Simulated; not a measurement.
# Cost against accuracy in the optics of TiI2 (model structure)

Aim: to see which settings the spectrum of TiI2 (model structure) depends on, and what each costs. The structure is a model built here, which may or may not match a known phase.

Method: DFT, PBE, plane-wave PAW, default files, scalar-relativistic, independent-particle optical response without local fields.

**1. Set-up**

The cell holds 3 atoms: 2 I and 1 Ti. Its edges and angles: a = 3.939 Å, b = 3.939 Å, c = 30.847 Å, α = 90.0°, β = 90.0°, γ = 120.0°. All Br replaced by I in a single layer of TiBr2. Vacuum lies along c. The height across the vacuum is the one that the program set for its solve, not the one typed.

**2. Relaxation**

Spectra hang on bond lengths, so the cell is first brought to its minimum.

This step: DFT, PBE, plane-wave PAW, default files, scalar-relativistic, relaxation.

Input file input.yaml:

```yaml
crystal:
  lattice:
    - [3.9392795, 0.0, 0.0]
    - [-1.96963975, 3.41151612, 0.0]
    - [0.0, 0.0, 19.246]
  atoms:
    - { symbol: I, position: [0.0, 0.0, 0.59153936] }
    - { symbol: I, position: [0.66666667, 0.33333333, 0.40846064] }
    - { symbol: Ti, position: [0.33333333, 0.66666667, 0.5] }
  periodic: [true, true, false]
kpoints:
  mp_grid: { grid: [8, 8, 1] }
scf:
  occupations: { method: fermi_dirac, width: 0.05 }
hamiltonian:
  xc: pbe
  pseudopotentials: { kind: paw }
output:
  forces: true
  stress: true
relax:
  f_tol: 0.02
  max_steps: 50
  cell: {}
```

Started as:

```
$ dft run input.yaml --threads 4 --pin off --max-ram 8192MiB --backend cpu --events-out ev --progress --plain --runs-dir out
```

Numbers of over 12 decimals in the logs are rounded to 6 here.

The log of the run:

```text
[...]
F+E_penalty+E_count = -17527.30631231 eV   max|allowed force component| = 3.039e-3 eV/Å   (the final SCF, on the basis selected at the relaxed cell)
  cell:  # Å, volume = 396.5741 Å³
    - [3.852919, 0, 0]
    - [-1.926460, 3.336726, 0]
    - [0, 0, 30.84706609024]
  atoms:
    - { symbol: I, position: [0, 0, 0.369107] }
    - { symbol: I, position: [0.666667, 0.333333, 0.254810] }
    - { symbol: Ti, position: [0.333333, 0.666667, 0.311958] }
[key lines of the parts left out:]
SCF converged after 7 iterations
Free energy (F): -17527.306312 eV
Fermi energy:    -3.499814 eV
P = ½ c Tr σ = -0.0082 N/m
```

The job ended after 8.3 s (4 threads of Intel Xeon Platinum 8488C (Sapphire Rapids), shared host; peak memory 0.89 GiB; 30 s of CPU time).

With the open boundary the program solves in a cell lengthened to 30.8 Å along the normal; volumes below are of that cell.

Relaxation path:

```tsv
step	energy less that of the first step (eV)	largest force component (eV/Å)	volume (Å³)
1	0.0000	0.2244	414.55
2	-0.0156	0.1569	406.86
3	-0.0234	0.0266	401.86
4	-0.0251	0.0031	396.57
5*	-0.0247	0.0030	396.57
```

Relaxation steps marked * repeat the geometry before them on a plane-wave basis chosen anew for their cell, so energy and pressure can jump there.

Forces are held to the 12 operations that the run works with; a distortion that breaks them can't arise in this run.

```tsv
cell as run	before	after	change
a (Å)	3.939	3.853	-2.2 %
b (Å)	3.939	3.853	-2.2 %
```

The relaxed structure:

```xyz
3
Lattice="3.8529 0.0000 0.0000 -1.9265 3.3367 0.0000 0.0000 0.0000 30.8471" Properties=species:S:1:pos:R:3
I     0.0000    0.0000   11.3859
I     1.9265    1.1122    7.8601
Ti    0.0000    2.2245    9.6230
```

The relaxation ends with a largest force component of 0.0030 eV/Å.

**3. Spectrum**

With the density converged, the vertical transitions are summed over the zone.

This step: DFT, PBE, plane-wave PAW, default files, scalar-relativistic, independent-particle optical response without local fields.

Input file input.yaml:

```yaml
crystal:
  lattice:
    - [3.8529192604, 0.0, 0.0]
    - [-1.9264596302, 3.3367259583, 0.0]
    - [0.0, 0.0, 18.53]
  atoms:
    - { symbol: I, position: [0.0, 0.0, 0.5951351684] }
    - { symbol: I, position: [0.6666666667, 0.3333333333, 0.4048648316] }
    - { symbol: Ti, position: [0.3333333333, 0.6666666667, 0.5] }
kpoints:
  mp_grid: { grid: [11, 11, 1] }
scf:
  occupations: { method: fermi_dirac, width: 0.05 }
hamiltonian:
  xc: pbe
  pseudopotentials: { kind: paw }
output:
  optics:
    e_range: [0, 20]
    de: 0.05
    sigma: 0.05
    drude_damping: 0.1
    nscf_kmesh: { grid: [18, 18, 1] }
    bands: { spectra_wanted_up_to: 20 }
```

The log of the run:

```text
[...]
Crystal: 3 atoms, lattice volume = 238.224 Å³
Basis set: ecut = 420 eV, 4669 PW (Γ)
Bands: 28, of which v1, the nominal top of the filled ones, is band 23 counted from 1 (22 counted from 0)
[...]
k-points: 16 of 121
[...]
SCF 1 converged in 10 iterations: F = -17527.310954 eV  dr2 = 3.03e-12
[...]
SCF converged after 10 iterations
Free energy (F): -17527.310954 eV
[...]
Fermi energy:    1.569496 eV
[...]
(head of the table of spectra)
# intraband_term = drude
# n_periodic_directions = 2
# eps1_interband_at_0(xx yy zz xy xz yz) = 183.877395 183.877395 3.014301 -0.000000 0.000000 -0.000000
# eps1_interband_at_0_completed(xx yy zz) = 183.891674 183.891674 3.028789
# k_sum = mesh_cells
# eps2_relative_error = 0.0014
# drude_weight_relative_error = 0.0038
# eps1_interband_at_0_relative_error = 0.0088
# f_sum_interband_n_eff(xx yy zz) = 33.914871 33.914871 34.619449
# f_sum_interband_n_eff_momentum_only(xx yy zz) = 17.855943 17.855943 18.551323
# fermi_ev = 1.575064
# fermi_mp_grid = 18 18 1
# fermi_mp_shift = 0 0 0
# occupation_method = fermi_dirac
# smearing_width_ev = 5e-2
# drude_damping_ev = 1e-1
# drude_plasma_energy_squared_ev2(xx yy zz xy xz yz) = 4.746437 4.746437 0.000000 0.000000 0.000000 0.000000
# drude_plasma_energy_ev(xx yy zz) = 2.178632 2.178632 0.000000
# f_sum_intraband_n_eff(xx yy zz) = 0.820047 0.820047 0.000000
# f_sum_n_eff(xx yy zz) = 34.734918 34.734918 34.619449 of n_electrons = 46.000000
```

Wall time 46 s (4 threads); peak memory 1.8 GiB; 3 min of CPU time.

Numbers from this step:

| Property | Result |
| --- | --- |
| strongest absorbance peak | 9.309 eV |
| peak absorbance | 22.44 % |
| bands summed | 117 |
| spectra valid up to | 27.40 eV |
| program's estimate of the k-sum error in Im epsilon | 0.14 % |
| electrons in the f-sum | 34.73 |

The absorbance of the free sheet, E ∥ x or y has structure finer than the step of the table below, so its rows give means over 1 eV, whole bins alone (the curve runs from 0.3 to 20 eV). Peaks (eV: height): 4.5: 16.3, 4.7: 16.6, 6.2: 11.7, 8.0: 18.8, 9.3: 22.4, 10.1: 15.7, 10.8: 12.8.

Table of absorbance of the free sheet, E ∥ x or y by photon energy; means over each step:

```tsv
photon energy (eV)	absorbance of the free sheet, E ∥ x or y (%)
1	1.29
2	0.734
3	0.786
4	6.51
5	11.9
6	8.51
7	12.9
8	14.8
9	15.1
10	11.8
11	9.49
12	6.61
13	4.89
14	3.80
15	3.90
16	2.75
17	2.19
18	1.85
19	1.62
```

**4. Uniaxial strain, x +6.0 %**

Deforming the cell changes overlaps and with them gaps and oscillator strengths.

Edit input.yaml of step 3 so:

```diff
@@ -2,4 +2,4 @@
   lattice:
-    - [3.8529192604, 0.0, 0.0]
-    - [-1.9264596302, 3.3367259583, 0.0]
+    - [4.0840944161, 0.0, 0.0]
+    - [-2.042047208, 3.3367259583, 0.0]
     - [0.0, 0.0, 18.53]
```

The log of the run:

```text
[...]
Crystal: 3 atoms, lattice volume = 252.518 Å³
Basis set: ecut = 420 eV, 4957 PW (Γ)
Bands: 28, of which v1, the nominal top of the filled ones, is band 23 counted from 1 (22 counted from 0)
[...]
k-points: 36 of 121
[...]
SCF 1 converged in 11 iterations: F = -17527.243223 eV  dr2 = 2.68e-12
[...]
SCF converged after 11 iterations
Free energy (F): -17527.243223 eV
[...]
Fermi energy:    1.226808 eV
[...]
(head of the table of spectra)
# intraband_term = drude
# n_periodic_directions = 2
[...]
# eps1_interband_at_0_completed(xx yy zz) = 192.928256 236.951734 2.910195
# k_sum = mesh_cells
# eps2_relative_error = 0.0010
# drude_weight_relative_error = 0.0052
# eps1_interband_at_0_relative_error = 0.0059
# f_sum_interband_n_eff(xx yy zz) = 34.216244 33.969719 34.794647
# f_sum_interband_n_eff_momentum_only(xx yy zz) = 17.960295 17.827343 18.585153
# fermi_ev = 1.231240
# fermi_mp_grid = 18 18 1
# fermi_mp_shift = 0 0 0
# occupation_method = fermi_dirac
# smearing_width_ev = 5e-2
# drude_damping_ev = 1e-1
[...]
# drude_plasma_energy_ev(xx yy zz) = 1.955880 2.132670 0.000000
# f_sum_intraband_n_eff(xx yy zz) = 0.700586 0.832961 0.000000
# f_sum_n_eff(xx yy zz) = 34.916830 34.802680 34.794647 of n_electrons = 46.000000
```

It took 98 s on 4 threads; peak memory 2.9 GiB.

Read-outs, printed or worked out from the files:

```
strongest absorbance peak                           : 9.344 eV
peak absorbance                                     : 17.39 %
bands summed                                        : 122
spectra valid up to                                 : 27.82 eV
program's estimate of the k-sum error in Im epsilon : 0.1 %
electrons in the f-sum                              : 34.92
```

The atoms keep their fractional positions in the strained cell; they aren't relaxed.

The strongest peak goes from 9.31 to 9.34 eV, at 2.1 times the base run's time.

**5. What came out**

```yaml
strongest_absorbance_peak: 9.31 eV
peak_absorbance: 22.4 %
```

In the base run the highest peak of the absorbance, the carriers’ rise at the lowest energies apart, is 22.4 % of normally incident light, at 9.31 eV (E ∥ x, up to 20 eV). The carriers' damping of 0.1 eV is typed, not computed; it shapes the response at the lowest energies. The run has no spin polarisation; magnetic order or correlation, untested here, could change the spectrum. Spin-orbit coupling is left out although heavy atoms are present. In the base run the cell is 18.5 Å high, and the in-plane polarisability is (ε − 1) times that height over 4π; a run in another cell uses its own height. The Fermi-Dirac width of 0.05 eV acts as an electron temperature of 580 K in the carriers' term.

[Logs are printed without paths, hosts, clocks, repeated set-up lines and the standing remarks that a program may print on its own settings, such as how far it seeks lower states.]

[Hosts, paths, dates, database ids (printed as entryN), source tags and the programs' standing remarks are cut or masked in the printed files.]
